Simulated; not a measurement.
## Re (P6_3/mmc): ballistic conductance

Aim: how many channels does Re (P6_3/mmc) offer at the Fermi level, and how does that depend on direction?

Program: an electronic-structure code. Level of theory: plane-wave DFT, PBE, PAW files; ballistic transport by layer matching (Landauer), zero bias. Results are calculated unless marked as measured.

### 1. Set-up

Symmetry: P6_3/mmc, No. 194, hexagonal system. Conventional cell: a = 2.761 Å, b = 2.761 Å, c = 4.458 Å, α = 90.00°, β = 90.00°, γ = 120.00°. Re has 12 Re at 2.74 to 2.76 Å nearest.

### 2. The bulk crystal

A single point of the primitive cell comes first: the pressure and the density of states show where the cell and the Fermi level stand, and the states by energy give velocity sums over the whole Fermi surface.

File input.yaml:

```yaml
crystal:
  lattice:
    - [2.7608, 0.0, 0.0]
    - [-1.3804, 2.3909229348, 0.0]
    - [0.0, 0.0, 4.4582]
  atoms:
    - { symbol: Re, position: [0.3333333333, 0.6666666667, 0.25] }
    - { symbol: Re, position: [0.6666666667, 0.3333333333, 0.75] }
hamiltonian:
  xc: pbe
scf:
  occupations: { method: methfessel_paxton, width: 0.05 }
kpoints:
  mp_grid: { grid: [17, 17, 9] }
output:
  states_by_energy: { minimum_broadening: 0.025 }
  dos: { projected: false, e_range: [-8, 6], de: 0.05 }
  forces: true
  stress: true
  write_potential: true
  write_density: true
  volumetric_format: npy
  elf: true
```

The run is started by

```sh
$ dft run input.yaml --threads 4 --pin off --max-ram 15360MiB --backend cpu --events-out ev --progress --plain --runs-dir out
```

Numbers of over 12 decimals in the logs are rounded to 6 here.

Output:

```text
Engine: dft, aarch64-unknown-linux-gnu
Pseudopotentials: kind: paw
Pseudopotential: Re, paw, valence charge 15, recommended cutoff 420 eV (normal), Re.paw
Functional definition: PBE
  parameter kappa = 0.804
  parameter beta = 0.066725
  exchange = pbe_x(kappa = kappa, mu = beta*pi^2/3)
  correlation = pbe_c(beta = beta)
Crystal: 2 atoms, lattice volume = 29.428 Å³
Basis set: ecut = 420 eV, 573 PW (Γ), exchange–correlation on 40×40×60 points (8 copies of the dense FFT grid, shifted against one another)
Bands: 19, of which v1, the nominal top of the filled ones, is band 15 counted from 1 (14 counted from 0)
Symmetry: 24 space group operations
Space group: P63/mmc (ITA 194), of the structure as read, at distance tolerance 3.1e-5 Å
k-points: 165 of 2601
Non-local potential: Re, projectors of the file, l = 0: 3, l = 1: 2, l = 2: 2, l = 3: 1
PAW form: soft (Blöchl's): semilocal exchange-correlation on the pseudo side does not see the compensation charge
PAW one-centre angular grid: Re, 590 points (default); XC on 64 Gauss nodes
Initial density: superposition of atomic densities (neutral atoms: chi_scale 0, normalization atom), corrected by the library's trained network
Initial wavefunctions: pseudopotential atomic-orbital guess
Functional: x = pbe(κ = 0.804, μ = 0.219515), c = pbe(β = 0.066725)
SCF iter   1: F=—  HF=-21736.143206 eV  |F-HF|=—  |Δ(HF+E_count)|=         —  Δρ=7.91e-3  dr2=6.45e-3  ethr=1.77e-3  ⟨swp⟩=5.7  Hψ=14233  notcnv=0
preconditioner: auto → none  [metal: Δε(μ)=0.012 eV  Ē_g=6.104 eV  σ=0.050 eV  W_gap=0.20  n_scr=8 (ndim 8)  ℏωp=25.6 eV  f_vac=0.000  D(μ)=1.60/eV (n_scr^D=22)  sad-step TF]
SCF iter   2: F=—  HF=-21736.145604 eV  |F-HF|=—  |Δ(HF+E_count)|=   2.40e-3  S|Δr|=    0.00e0  Δρ=4.75e-3  dr2=2.48e-3  ethr=2.15e-5  ⟨swp⟩=1.4  Hψ=4726  notcnv=0
SCF iter   3: F=—  HF=-21736.146661 eV  |F-HF|=—  |Δ(HF+E_count)|=   1.06e-3  S|Δr|=    0.00e0  Δρ=2.56e-4  dr2=5.81e-6  ethr=8.26e-6  ⟨swp⟩=2.3  Hψ=4219  notcnv=0
SCF iter   4: F=—  HF=-21736.146622 eV  |F-HF|=—  |Δ(HF+E_count)|=   3.92e-5  S|Δr|=    0.00e0  Δρ=5.83e-5  dr2=6.07e-7  ethr=1.94e-8  ⟨swp⟩=2.0  Hψ=5229  notcnv=0
SCF iter   5: F=-21736.146621 eV  HF=-21736.146621 eV  |F-HF|=2.52e-9  |Δ(HF+E_count)|=   1.81e-7  S|Δr|=    0.00e0  Δρ=1.05e-5  dr2=1.55e-8  ethr=3.33e-10  ⟨swp⟩=9.2  Hψ=20991  notcnv=0
SCF 1 converged in 5 iterations: F = -21736.146621 eV  dr2 = 1.55e-8
  greatest PAW one-centre occupation: 1.000 electrons in one spin orbital (limit 2), on the Re atom at site 1 (counted from 0), in its partial waves of l = 0
NSCF: frozen V_eff on 8 k-points
SCF converged after 5 iterations
Stability not checked: this state was not tested for a lower state beside it, because cold or Methfessel-Paxton smearing, or corrected tetrahedra, fill the levels in a way that the test cannot read (fill_not_monotonic; see scf.lower_state_search)
Free energy (F): -21736.146621 eV
Harris-Foulkes:  -21736.146621 eV  (|F-HF|=2.52e-9)
Internal energy: -21736.146567 eV  (E = F + TS)
E sigma→0 (E₀):  -21736.146608 eV
Entropy (-TS):   -0.000054 eV (-0.027 meV/atom)
Fermi energy:    23.973358 eV
--- Per-component energies (eV) ---
  E_band       = -142.968707
  E_kinetic    = 1083.178346
  E_local      = -1515.002973  (includes V_loc(G=0)·N_el)
  E_nonlocal   = 96.772249
  E_hartree    = 543.888730
  E_xc         = -808.427005
  E_vxc        = -608.773601  (∫ρ·V_xc dr)
  E_paw        = -17317.960562  (= ΣΔE_a)
  E_vpaw       = -286.924185  (= ΣTr[D̂ρ^β])
  E_aug_tail   = -0.000151  (compensation charges beyond the density's cutoff)
  E_ewald      = -3818.595200
  E_smearing   = -0.000054  (= −TS)
  E_closure    = -0.000000  (closes the sum)
  Σ components = -21736.146621   (vs F -21736.146621, Δ=0.00e0)
--- Forces (eV/Å), atoms counted from 1 ---
  atom   1  Re    -0.00000000     0.00000000     0.00000000
  atom   2  Re     0.00000000    -0.00000000    -0.00000000
  max |Σ_I F_I| component: 4.63e-18 eV/Å
--- Stress (GPa, compression-positive) ---
        5.869518       0.000000       0.000000
        0.000000       5.869518      -0.000000
        0.000000      -0.000000       6.203781
  P = ⅓ Tr σ = 5.9809 GPa (59.809 kbar)
--- Band table (eV; the first three rows and the last of 165) ---
  k-point 0: bands = [... 11 lower, 22.4138, 22.4160, 23.2526, 23.2526, 24.1834, 24.1834, 24.5999, 27.3656]
  k-point 1: bands = [... 11 lower, 22.3403, 22.3403, 23.1589, 23.1589, 24.1795, 24.3931, 24.3931, 27.3836]
  k-point 2: bands = [... 11 lower, 22.2164, 22.2164, 22.9229, 22.9229, 23.2312, 24.9106, 24.9106, 27.3737]
  k-point 164: bands = [... 11 lower, 20.4388, 21.8034, 21.8548, 23.9260, 24.3218, 27.3352, 27.4646, 32.8305]
```

Elapsed: 86 s, on 4 threads of Arm Neoverse V2, shared host; peak memory 1.1 GiB; 5.1 min of CPU time.

This step gave:

```yaml
free_energy: -21736.1466 eV
fermi_energy: 23.97 eV
pressure: 5.981 GPa
```

The density of states has structure finer than the step of the table below, so its rows give means over 0.25 eV, whole bins alone (the curve runs from -8 to 2.6 eV). Peaks (eV: height): -5.150: 2.56, -4.200: 2.88, -3.300: 2.89, -2.200: 3.62, -0.750: 3.45, 0.300: 1.61.

Cut short of the highest computed levels, where the bands run out. Table of density of states by energy, zero at the Fermi level; means over each step:

```
energy (eV)  density of states (states/eV a cell)
      -7.75                                 0.227
      -7.50                                 0.253
      -7.25                                 0.279
      -7.00                                 0.352
      -6.75                                 0.447
      -6.50                                  1.04
      -6.25                                  1.51
      -6.00                                  1.41
      -5.75                                  1.76
      -5.50                                  1.88
      -5.25                                  2.21
      -5.00                                  1.81
      -4.75                                  1.69
      -4.50                                  1.24
      -4.25                                  2.13
      -4.00                                  1.90
      -3.75                                  1.77
      -3.50                                  2.33
      -3.25                                  2.68
      -3.00                                  1.92
      -2.75                                 0.880
      -2.50                                  1.08
      -2.25                                  2.99
      -2.00                                  2.71
      -1.75                                  2.55
      -1.50                                  2.46
      -1.25                                  2.65
      -1.00                                  2.56
      -0.75                                  3.18
      -0.50                                  2.48
      -0.25                                  2.03
       0.00                                  1.36
       0.25                                  1.46
       0.50                                  1.32
       0.75                                  1.31
       1.00                                  1.17
       1.25                                  1.16
       1.50                                  1.12
       1.75                                  1.10
       2.00                                  1.20
       2.25                                  1.22
```

ELF in the ac plane at fractional y = 0.333, with atoms of Re within 0.2 Å of it. It is the smooth field of the valence electrons, not physical close to the nuclei.

Ten even steps from '0' (0.21) to '9' (0.73):
```
23332110111101
12331013566520
01321037999962
11320269988995
21221389734896
21221389623897
11320279867996
01320158999983
02331025888741
12332101343210
22222211000012
21112332211233
10000234444432
00000123444431
01221112344320
13443111233210
24554201222100
24543201222210
12332111333210
00110012444321
10000123444432
21001233333333
32222321100122
```
Columns run along a (2.8 Å), rows up along c (4.5 Å). Atoms in or near the plane, at fractional coordinates: Re at (0.67, 0.75).

Electrostatic potential energy in the ac plane at fractional y = 0.333, with atoms of Re within 0.2 Å of it. With pseudopotentials it is smooth inside the atoms' cores, unlike the true potential.

Ten even steps from '_' (-48 eV) to '@' (24 eV):
```
@@@@@@@@@@@@@@%%########%%@@
@@@@@@@@@@@@##**==--==++**%%
%%@@@@@@@@%%++--::....::==**
##@@@@@@%%##==..________::++
##%%@@@@%%**--..________..==
##%%@@@@%%**::__________..--
##@@@@@@%%**--..________..==
%%@@@@@@@@##==::..____..--++
%%@@@@@@@@%%**==--::::--++##
@@@@@@@@@@@@%%##**++++**##%%
@@@@@@@@@@@@@@%%%%%%%%%%@@@@
@@@@@@@@@@@@@@@@@@@@@@@@@@@@
@@@@@@@@@@@@@@@@@@@@@@@@@@@@
%%%%%%%%%%@@@@@@@@@@@@@@@@@@
%%##****##%%@@@@@@@@@@@@@@@@
##**++++**##%%@@@@@@@@@@@@%%
##++++++**##%%@@@@@@@@@@@@%%
##++++++**##%%@@@@@@@@@@@@%%
##******##%%%%@@@@@@@@@@@@%%
%%%%####%%%%@@@@@@@@@@@@@@@@
@@%%%%%%@@@@@@@@@@@@@@@@@@@@
@@@@@@@@@@@@@@@@@@@@@@@@@@@@
@@@@@@@@@@@@@@@@@@@@@@@@@@@@
```
Columns run along a (2.8 Å; values clipped at the 3rd and 97th percentile), rows up along c (4.5 Å). Atoms in or near the plane, at fractional coordinates: Re at (0.67, 0.75).

Valence density in the ac plane at fractional y = 0.333, with atoms of Re within 0.2 Å of it. It is the smooth field of the valence electrons, not physical close to the nuclei.

Ten even steps from '0' (0.3 e/Å³) to '9' (6.9 e/Å³):
```
00000000000000
00000001232210
00000013566421
00000126899742
00000147999963
10000148999963
00000137999852
00000024788631
00000012344310
00000000111100
00000000000000
00000000000000
00000000000000
00000000000000
00110000000000
01111000000000
11221000000000
01221000000000
01111000000000
00000000000000
00000000000000
00000000000000
00000000000000
```
Columns run along a (2.8 Å), rows up along c (4.5 Å). Atoms in or near the plane, at fractional coordinates: Re at (0.67, 0.75).

The pressure of 6.0 GPa shows that this functional would expand the cell, by an amount that the stiffness sets; the lattice is kept as given.

### 3. Current along the normal of (001)

The cell is set up so that its first two vectors span the (001) plane. A perfect crystal passes every channel, so the count of right-moving states at the Fermi level is the result. The mesh across the current, 34×34, is finer than the density's, because channels open and close sharply across the zone. Energies from -0.27 to 0.27 eV in steps of 0.036 eV cover the slope of the Fermi function at 300 K, so the program can form a conductance.

File input.yaml:

```yaml
crystal:
  lattice:
    - [2.7608, 0.0, 0.0]
    - [-1.3804, 2.3909229348, 0.0]
    - [0.0, 0.0, 4.4582]
  atoms:
    - { symbol: Re, position: [0.6666666667, 0.3333333333, 0.25] }
    - { symbol: Re, position: [0.3333333333, 0.6666666667, 0.75] }
hamiltonian:
  xc: pbe
scf:
  occupations: { method: methfessel_paxton, width: 0.05 }
kpoints:
  mp_grid: { grid: [16, 16, 9] }
output:
  transmission:
    leads: [[0, 0]]
    kmesh: [34, 34]
    e_range: [-0.27, 0.27]
    de: 0.036
```

Output:

```text
[...]
Crystal: 2 atoms, lattice volume = 29.428 Å³
Basis set: ecut = 420 eV, 573 PW (Γ)
Bands: 19, of which v1, the nominal top of the filled ones, is band 15 counted from 1 (14 counted from 0)
Symmetry: 24 space group operations
[...]
k-points: 150 of 2304
[...]
SCF iter   1: F=—  HF=-21736.141965 eV  |F-HF|=—  |Δ(HF+E_count)|=         —  Δρ=7.94e-3  dr2=6.56e-3  ethr=1.77e-3  ⟨swp⟩=5.6  Hψ=12854  notcnv=0
[...]
SCF iter   5: F=-21736.145428 eV  HF=-21736.145428 eV  |F-HF|=1.47e-9  |Δ(HF+E_count)|=   1.14e-7  S|Δr|=    0.00e0  Δρ=1.17e-5  dr2=1.90e-8  ethr=3.33e-10  ⟨swp⟩=4.2  Hψ=9033  notcnv=0
SCF 1 converged in 5 iterations: F = -21736.145428 eV  dr2 = 1.90e-8
[...]
transmission: 96 of 912 steps passed
transmission: 184 of 912 steps passed
[...]
transmission: 912 of 912 steps passed
SCF converged after 5 iterations
[...]
Free energy (F): -21736.145428 eV
[...]
Internal energy: -21736.145015 eV  (E = F + TS)
E sigma→0 (E₀):  -21736.145325 eV
Entropy (-TS):   -0.000414 eV (-0.207 meV/atom)
Fermi energy:    23.959739 eV
[...]
--- Band table (eV; the first three rows and the last of 150) ---
  k-point 0: bands = [... 11 lower, 22.4138, 22.4142, 23.2526, 23.2526, 24.1813, 24.1813, 24.5989, 27.3635]
  k-point 1: bands = [... 11 lower, 22.3402, 22.3402, 23.1589, 23.1589, 24.1785, 24.3911, 24.3911, 27.3815]
  k-point 2: bands = [... 11 lower, 22.2162, 22.2162, 22.9227, 22.9227, 23.2298, 24.9087, 24.9087, 27.3718]
  k-point 149: bands = [... 11 lower, 20.4476, 21.7719, 21.8802, 23.8867, 24.2956, 27.3291, 27.5026, 32.7087]
--- Transmission ---
  basis      : 55 plane waves across, 8 finite elements along
  points     : 114, standing for a mesh of 34 x 34
  filling    : by the input's occupations and mesh, since the crystals that have channels conduct as metals do. If one of these is a semiconductor, that mesh has misplaced its level
  energies   : 16 from -0.270000 to 0.270000 eV about the Fermi level, 0.036000 eV apart; the leads are filled to 0.000000 eV, and channels, transmission and decay are at 0.018000 eV
  crystal 0  : Re2, at the sites [0, 0], period 4.4582 Å: whole cells are its period
    offset         : up to 0.0000 Å between an atom of the period and one for which it stands
    filled         : 18.4 meV under the level at which it is neutral
    channels       : 1.306228e0 a spin
    conductance    : 1.5465e15 S/m² at 300 K; may be off by some 0.0 % by where its bands' edges are placed, 3.3 % from the k-mesh, 0.5 % from the distance to neutral
    slowest decay  : 0.0454 /Å at (0.1176, 0.0882)
```

Run time: 26 s. Hardware: 4 threads; peak memory 0.34 GiB; 67 s of CPU time.

This step gave:

```
free energy                                : -21736.1454 eV
energy at zero smearing                    : -21736.1453 eV
Fermi energy                               : 23.96 eV
cell area                                  : 6.601 Å²
ballistic conductance of the lead          : 1.55e15 S/m²
estimated errors of the lead's conductance : 0, 3.3, 0.5 % (band edges, k-mesh, distance from neutral)
lead conductance per cell                  : 1.318 G₀
```

Per spin. The open channels, zone mean, lead by energy, zero at the Fermi level:

| energy (eV) | open channels, zone mean, lead |
| --- | --- |
| -0.270 | 1.42 |
| -0.234 | 1.38 |
| -0.198 | 1.31 |
| -0.162 | 1.31 |
| -0.126 | 1.37 |
| -0.090 | 1.32 |
| -0.054 | 1.35 |
| -0.018 | 1.32 |
| 0.018 | 1.31 |
| 0.054 | 1.28 |
| 0.090 | 1.30 |
| 0.126 | 1.28 |
| 0.162 | 1.29 |
| 0.198 | 1.35 |
| 0.234 | 1.29 |
| 0.270 | 1.31 |

Open channels over k1 and k2. At -0.0180 eV from the Fermi level (the log's summary may quote the solved energy on the other side of it).

Values, 12 rows by 16 columns, each cell a mean:
```
3.00 2.92 1.46 1.00 1.00 1.00 1.00 2.61 3.00 3.00 1.71 1.00 1.00 1.00 1.29 2.65
1.16 1.82 1.29 1.00 1.00 1.00 1.00 1.06 1.82 1.41 1.04 1.00 1.00 1.36 1.03 1.06
1.00 1.00 1.00 1.00 1.00 1.27 1.47 1.09 1.00 1.00 1.00 1.00 1.00 1.10 1.01 1.00
1.00 1.00 1.00 1.03 1.56 1.66 0.64 1.22 1.52 1.21 1.04 1.00 1.00 1.00 1.00 1.00
1.45 1.05 1.00 1.14 1.57 0.52 1.00 0.97 0.95 0.70 1.53 1.02 1.00 1.00 1.69 2.53
3.00 2.57 1.25 1.00 1.45 1.05 1.00 0.70 0.84 0.82 1.07 1.46 1.00 1.00 2.76 3.00
3.00 2.93 1.50 1.00 1.00 1.60 0.61 0.98 0.81 0.85 0.89 1.16 1.15 1.00 1.29 2.37
1.49 1.73 1.00 1.00 1.00 1.15 1.49 1.16 0.99 0.76 0.84 1.22 1.65 1.00 1.00 1.00
1.00 1.00 1.00 1.00 1.00 1.00 1.00 1.17 1.51 1.09 1.58 1.62 1.03 1.00 1.00 1.00
1.00 1.00 1.25 1.14 1.00 1.00 1.00 1.00 1.00 1.02 1.15 1.00 1.00 1.00 1.00 1.00
1.78 1.05 1.04 1.07 1.00 1.00 1.73 2.49 2.11 1.05 1.00 1.00 1.00 1.00 2.35 2.20
3.00 2.49 1.00 1.00 1.00 1.00 2.43 3.00 3.00 2.16 1.00 1.00 1.00 1.00 2.10 3.00
```
Columns: k1 (b1) from -0.5 to 0.471; rows upwards: k2 (b2) from -0.5 to 0.471.

K parallel (0, 0); listed up to 1.5 Å⁻¹. Table of Im kz of the slowest decaying states by energy, zero at the Fermi level:

```
energy (eV)  decay 1 (Å⁻¹)  decay 2 (Å⁻¹)  decay 3 (Å⁻¹)  decay 4 (Å⁻¹)
     -0.270          0.211          0.300          0.507           1.47
     -0.234          0.205          0.309          0.512           1.47
     -0.198          0.198          0.318          0.518           1.47
     -0.162          0.191          0.327          0.523           1.46
     -0.126          0.183          0.335          0.528           1.46
     -0.090          0.174          0.343          0.533           1.46
     -0.054          0.165          0.350          0.539           1.45
     -0.018          0.155          0.357          0.544           1.45
      0.018          0.144          0.364          0.548           1.45
      0.054          0.131          0.370          0.553           1.44
      0.090          0.117          0.376          0.558           1.44
      0.126          0.101          0.381          0.563           1.44
      0.162         0.0798          0.387          0.567           1.43
      0.198         0.0504          0.392          0.572           1.43
      0.234          0.397          0.576           1.43              -
      0.270          0.401          0.581           1.42              -
```

The program's largest error estimate for it is 3.3 %, from the k-mesh.

By hand: G/A = G0 N/A = 7.748×10⁻⁵ S × 1.318 / 6.601×10⁻²⁰ m² = 1.55×10¹⁵ S/m², with N the thermal mean of the channels per spin.

[end of part 1 of 3]

[Logs are printed without paths, hosts, clocks, repeated set-up lines and the standing remarks that a program may print on its own settings, such as how far it seeks lower states.]

[Hosts, paths, dates, database ids (printed as entryN), source tags and the programs' standing remarks are cut or masked in the printed files.]
